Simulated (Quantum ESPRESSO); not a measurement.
# BaMn2P2: which magnetic order is lowest

Aim: find out which collinear order of BaMn2P2 costs least.

Main program and level: Quantum ESPRESSO 7.5; PBE; plane waves with GBRV 1.5 PBE potentials, no spin-orbit coupling.

The experiments to compare with:

“Nature of the Magnetic Order in BaMn2As2” (2009, arxiv:0907.4094) quotes from earlier work for BaMn2P2, tetragonal ThCr2Si2-type (quoted from earlier work): moment (ordered moment per Mn) 4.2 ± 0.1 μB [literature value cited for comparison; measurement temperature and sample form not stated …].

### Step 1. Set-up

It takes space group I4/mmm (No. 139, tetragonal). Conventional cell: a = 4.037 Å, b = 4.037 Å, c = 13.061 Å, α = 90.00°, β = 90.00°, γ = 90.00°. Nearest to Ba lie 8 P at 3.41 Å. Mn has 4 P at 2.46 Å nearest. P has 4 Mn at 2.46 Å and 4 Ba at 3.41 Å nearest. Farther neighbours are not listed.

As a file:

```cif
data_structure
_symmetry_space_group_name_H-M 'I4/mmm'
_symmetry_Int_Tables_number 139
_cell_length_a 4.0370
_cell_length_b 4.0370
_cell_length_c 13.0610
_cell_angle_alpha 90.000
_cell_angle_beta 90.000
_cell_angle_gamma 90.000
_cell_volume 212.86
loop_
_atom_site_label
_atom_site_type_symbol
_atom_site_symmetry_multiplicity
_atom_site_Wyckoff_symbol
_atom_site_fract_x
_atom_site_fract_y
_atom_site_fract_z
_atom_site_occupancy
Ba1 Ba 2 a 0.00000 0.00000 0.00000 1
Mn1 Mn 4 d 0.00000 0.50000 0.25000 1
P1 P 4 e 0.00000 0.00000 0.35700 1
```

The cell comes from the Crystallography Open Database.

### Step 2. Start 1: ferro ++

The signs are those of the starting moments on the seeded atoms, the atoms that are given a moment.

ASE passes magmoms on as starting_magnetization. pw.x reads values of 1 or more as Bohr magnetons; where all are smaller, it reads them as fractions of the valence charge.

File pw.py:

```python
from ase import Atoms
from ase.calculators.espresso import Espresso, EspressoProfile

atoms = Atoms(['Ba', 'Mn', 'Mn', 'P', 'P'],
    cell=[[-2.0185, 2.0185, 6.5305],
         [2.0185, -2.0185, 6.5305],
         [2.0185, 2.0185, -6.5305]],
    scaled_positions=[[0.0, 0.0, 0.0],
         [0.75, 0.25, 0.5],
         [0.25, 0.75, 0.5],
         [0.357, 0.357, 0.0],
         [0.643, 0.643, 0.0]],
    pbc=True,
    magmoms=[0.0, 3.5, 3.5, 0.0, 0.0])
input_data = {
    'control': {'calculation': 'scf', 'prefix': 'pwscf', 'outdir': './tmp', 'disk_io': 'nowf'},
    'system': {'ecutwfc': 40.0, 'ecutrho': 280.0, 'nbnd': 38, 'occupations': 'smearing', 'smearing': 'fd', 'degauss': 0.00734986, 'nspin': 2},
    'electrons': {'conv_thr': 1e-08, 'electron_maxstep': 150, 'mixing_beta': 0.3},
}
atoms.calc = Espresso(
    profile=EspressoProfile(command='mpirun -n 4 pw.x -nk 4', pseudo_dir='pseudo'),
    pseudopotentials={'Ba': 'ba_pbe_v1.uspp.F.UPF', 'Mn': 'mn_pbe_v1.5.uspp.F.UPF', 'P': 'p_pbe_v1.5.uspp.F.UPF'},
    input_data=input_data,
    kpts=(10, 10, 10),
    koffset=(0, 0, 0))
atoms.get_potential_energy()
energy = atoms.calc.results['free_energy']
print(f'free energy: {energy:.6f} eV')
print('site moments (muB):', atoms.get_magnetic_moments().round(3))
```

File espresso.pwi:

```
&CONTROL
   calculation      = 'scf'
   outdir           = './tmp'
   prefix           = 'pwscf'
   disk_io          = 'nowf'
   pseudo_dir       = 'pseudo'
/
&SYSTEM
   nbnd             = 38
   ecutwfc          = 40.0
   ecutrho          = 280.0
   occupations      = 'smearing'
   degauss          = 0.00734986
   smearing         = 'fd'
   nspin            = 2
   starting_magnetization(1) = 0.0
   starting_magnetization(2) = 3.5
   starting_magnetization(3) = 0.0
   ntyp             = 3
   nat              = 5
   ibrav            = 0
/
&ELECTRONS
   electron_maxstep = 150
   conv_thr         = 1e-08
   mixing_beta      = 0.3
/
&IONS
/
&CELL
/
&FCP
/
&RISM
/
ATOMIC_SPECIES
Ba  137.327 ba_pbe_v1.uspp.F.UPF
Mn  54.938044 mn_pbe_v1.5.uspp.F.UPF
P  30.973761998 p_pbe_v1.5.uspp.F.UPF

K_POINTS automatic
10 10 10  0 0 0

CELL_PARAMETERS angstrom
-2.01850000000000 2.01850000000000 6.53050000000000
2.01850000000000 -2.01850000000000 6.53050000000000
2.01850000000000 2.01850000000000 -6.53050000000000

ATOMIC_POSITIONS angstrom
Ba  0.0000000000 0.0000000000 0.0000000000  
Mn  -0.0000000000 2.0185000000 3.2652500000  
Mn  2.0185000000 0.0000000000 3.2652500000  
P  -0.0000000000 0.0000000000 4.6627770000  
P  -0.0000000000 0.0000000000 8.3982230000
```

Started as:

```sh
> OMP_NUM_THREADS=1 python3 pw.py > pw.log
```

The program printed:

```text
free energy: -7128.927961 eV
site moments (muB): [ 0.008  2.669  2.669 -0.103 -0.103]

--- espresso.pwo ---
Program PWSCF v.7.5 starts

Warning: card &CELL ignored
Warning: card &FCP ignored
Warning: card &RISM ignored

     Message from routine setup:
     using ibrav=0 with symmetry is DISCOURAGED, use correct ibrav instead

     K-points division:     npool     =       4
     Subspace diagonalization in iterative solution of the eigenvalue problem:

     G-vector sticks info
     --------------------
     sticks:   dense  smooth     PW     G-vecs:    dense   smooth      PW
     Sum        2957    1685    601                56809    24581    5149

     Using Slab Decomposition

     bravais-lattice index     =            0
     lattice parameter (alat)  =      13.4683  a.u.
     unit-cell volume          =     718.2250 (a.u.)^3
     number of atoms/cell      =            5
     number of atomic types    =            3
     number of electrons       =        50.00
     number of Kohn-Sham states=           38
     kinetic-energy cutoff     =      40.0000  Ry
     charge density cutoff     =     280.0000  Ry
     scf convergence threshold =      1.0E-08
     mixing beta               =       0.3000
     number of iterations used =            8  plain     mixing
     Exchange-correlation=  SLA  PW   PBX  PBC
                           (   1   4   3   4   0   0   0)

     celldm(1)=  13.468341  celldm(2)=   0.000000  celldm(3)=   0.000000
     celldm(4)=   0.000000  celldm(5)=   0.000000  celldm(6)=   0.000000

     crystal axes: (cart. coord. in units of alat)
               a(1) = (  -0.283213   0.283213   0.916286 )
               a(2) = (   0.283213  -0.283213   0.916286 )
               a(3) = (   0.283213   0.283213  -0.916286 )

     reciprocal axes: (cart. coord. in units 2 pi/alat)
               b(1) = ( -0.000000  1.765454  0.545681 )
               b(2) = (  1.765454 -0.000000  0.545681 )
               b(3) = (  1.765454  1.765454  0.000000 )

     PseudoPot. # 1 for Ba read from file:
     ba_pbe_v1.uspp.F.UPF
     Pseudo is Ultrasoft + core correction, Zval = 10.0
     Generated by new atomic code, or converted to UPF format
     Using radial grid of  907 points,  7 beta functions with:
                l(1) =   0
                l(2) =   0
                l(3) =   1
                l(4) =   1
                l(5) =   2
                l(6) =   2
                l(7) =   3
     Q(r) pseudized with  6 coefficients,  rinner =    1.700   1.700   1.700
                                                       1.700   1.700   1.700
                                                       1.700

     PseudoPot. # 2 for Mn read from file:
     mn_pbe_v1.5.uspp.F.UPF
     Pseudo is Ultrasoft + core correction, Zval = 15.0
     Generated by new atomic code, or converted to UPF format
     Using radial grid of  859 points,  6 beta functions with:
                l(1) =   0
                l(2) =   0
                l(3) =   1
                l(4) =   1
                l(5) =   2
                l(6) =   2
     Q(r) pseudized with  8 coefficients,  rinner =    0.950   0.950   0.950
                                                       0.950   0.950

     PseudoPot. # 3 for P  read from file:
     p_pbe_v1.5.uspp.F.UPF
     Pseudo is Ultrasoft + core correction, Zval =  5.0
     Generated by new atomic code, or converted to UPF format
     Using radial grid of  903 points,  6 beta functions with:
                l(1) =   0
                l(2) =   0
                l(3) =   1
                l(4) =   1
                l(5) =   2
                l(6) =   2
     Q(r) pseudized with  8 coefficients,  rinner =    1.300   1.300   1.300
                                                       1.300   1.300

     atomic species   valence    mass     pseudopotential
     Ba               10.00   137.32700     Ba( 1.00)
     Mn               15.00    54.93804     Mn( 1.00)
     P                 5.00    30.97376     P ( 1.00)

     Starting magnetic structure
     atomic species   magnetization
     Ba              0.000
     Mn              0.233
     P               0.000

     16 Sym. Ops., with inversion, found

   Cartesian axes

     site n.     atom                  positions (alat units)
         1        Ba     tau(   1) = (   0.0000000   0.0000000   0.0000000  )
         2        Mn     tau(   2) = (  -0.0000000   0.2832132   0.4581431  )
         3        Mn     tau(   3) = (   0.2832132   0.0000000   0.4581431  )
         4        P      tau(   4) = (  -0.0000000   0.0000000   0.6542284  )
         5        P      tau(   5) = (  -0.0000000   0.0000000   1.1783442  )

     number of k points=   102  Fermi-Dirac smearing, width (Ry)=  0.0073

     Number of k-points >= 100: set verbosity='high' to print them.

     Dense  grid:    56809 G-vectors     FFT dimensions: (  72,  72,  72)

     Smooth grid:    24581 G-vectors     FFT dimensions: (  60,  60,  60)

     Check: negative core charge=   -0.000025
     Generating pointlists ...
     new r_m :   0.1974 (alat units)  2.6592 (a.u.) for type    1
     new r_m :   0.1421 (alat units)  1.9138 (a.u.) for type    2
     new r_m :   0.1421 (alat units)  1.9138 (a.u.) for type    3

     Initial potential from superposition of free atoms

     starting charge      48.9845, renormalised to      50.0000

     negative rho (up, down):  4.827E-02 4.829E-02
     Starting wfcs are   47 randomized atomic wfcs

     Self-consistent Calculation

     iteration #  1     ecut=    40.00 Ry     beta= 0.30
     Davidson diagonalization with overlap
     ethr =  1.00E-02,  avg # of iterations =  3.9

     negative rho (up, down):  4.635E-02 4.638E-02

     total energy              =    -523.41043083 Ry
     estimated scf accuracy    <       1.93950448 Ry

     total magnetization       =     5.29 Bohr mag/cell
     absolute magnetization    =     5.64 Bohr mag/cell

     iteration #  2     ecut=    40.00 Ry     beta= 0.30
     Davidson diagonalization with overlap
     ethr =  3.88E-03,  avg # of iterations =  2.4

     negative rho (up, down):  4.600E-02 4.605E-02

     total energy              =    -523.46492501 Ry
     estimated scf accuracy    <       4.42942099 Ry

     total magnetization       =     4.08 Bohr mag/cell
     absolute magnetization    =     4.92 Bohr mag/cell

     iteration #  3     ecut=    40.00 Ry     beta= 0.30
     Davidson diagonalization with overlap
     ethr =  3.88E-03,  avg # of iterations =  1.4

     negative rho (up, down):  4.461E-02 4.475E-02

     total energy              =    -523.94684441 Ry
     estimated scf accuracy    <       0.11294457 Ry

     total magnetization       =     5.77 Bohr mag/cell
     absolute magnetization    =     6.21 Bohr mag/cell

     [... further iterations left out ...]

     iteration # 13     ecut=    40.00 Ry     beta= 0.30
     Davidson diagonalization with overlap
     ethr =  2.95E-09,  avg # of iterations =  3.8

     negative rho (up, down):  4.296E-02 4.332E-02

     total energy              =    -523.96658550 Ry
     estimated scf accuracy    <       0.00000121 Ry

     total magnetization       =     5.51 Bohr mag/cell
     absolute magnetization    =     6.18 Bohr mag/cell

     iteration # 14     ecut=    40.00 Ry     beta= 0.30
     Davidson diagonalization with overlap
     ethr =  2.42E-09,  avg # of iterations =  1.6

     negative rho (up, down):  4.296E-02 4.331E-02

     total energy              =    -523.96658251 Ry
     estimated scf accuracy    <       0.00000064 Ry

     total magnetization       =     5.50 Bohr mag/cell
     absolute magnetization    =     6.17 Bohr mag/cell

     iteration # 15     ecut=    40.00 Ry     beta= 0.30
     Davidson diagonalization with overlap
     ethr =  1.28E-09,  avg # of iterations =  3.2

     negative rho (up, down):  4.296E-02 4.331E-02

     total energy              =    -523.96658649 Ry
     estimated scf accuracy    <       0.00000007 Ry

     total magnetization       =     5.48 Bohr mag/cell
     absolute magnetization    =     6.15 Bohr mag/cell

     iteration # 16     ecut=    40.00 Ry     beta= 0.30
     Davidson diagonalization with overlap
     ethr =  1.33E-10,  avg # of iterations =  3.1

     negative rho (up, down):  4.296E-02 4.331E-02

     Magnetic moment per site  (integrated on atomic sphere of radius R)
     atom   1 (R=0.197)  charge=  7.9011  magn=  0.0078
     atom   2 (R=0.142)  charge= 13.1160  magn=  2.6687
     atom   3 (R=0.142)  charge= 13.1160  magn=  2.6687
     atom   4 (R=0.142)  charge=  3.0536  magn= -0.1028
     atom   5 (R=0.142)  charge=  3.0536  magn= -0.1028

     End of self-consistent calculation

     Number of k-points >= 100: set verbosity='high' to print the bands.

     the Fermi energy is    10.3091 ev

!    total energy              =    -523.96658662 Ry
     estimated scf accuracy    <          6.9E-09 Ry
     smearing contrib. (-TS)   =      -0.01291219 Ry
     internal energy E=F+TS    =    -523.95367444 Ry

     The total energy is F=E-TS. E is the sum of the following terms:
     one-electron contribution =    -369.39611383 Ry
     hartree contribution      =     203.24154398 Ry
     xc contribution           =     -92.70425031 Ry
     ewald contribution        =    -265.09485429 Ry

     total magnetization       =     5.49 Bohr mag/cell
     absolute magnetization    =     6.15 Bohr mag/cell

     convergence has been achieved in  16 iterations

=------------------------------------------------------------------------------=
   JOB DONE.
=------------------------------------------------------------------------------=
```

Elapsed: 7.6 min, on 4 MPI ranks of Arm Neoverse V1, shared host; peak memory 1.2 GiB.

Spin moment in the atom's sphere by atom:

| atom | spin moment in the atom's sphere (μB) |
| --- | --- |
| Ba1 | 0.01 |
| Mn2 | 2.67 |
| Mn3 | 2.67 |
| P4 | -0.10 |
| P5 | -0.10 |

Read from the output:

```yaml
smearing_term_ts: 0.1757 eV
magnetization: 5.485 μB
absolute_magnetization: 6.152 μB
final_state: ferromagnetic
```

(Continued in part 2 of 2.)

[Logs and program files are shortened in this print: banners, set-up blocks, solver, clock and traceback lines can be left out without a mark of their own.]

[Logs are printed without paths, hosts, clocks, repeated set-up lines and the standing remarks that a program may print on its own settings, such as how far it seeks lower states.]

[Hosts, paths, dates, database ids (printed as entryN), source tags and the programs' standing remarks are cut or masked in the printed files.]

[Where a cell is said to come from a database of computed structures, the database is the Materials Project.]
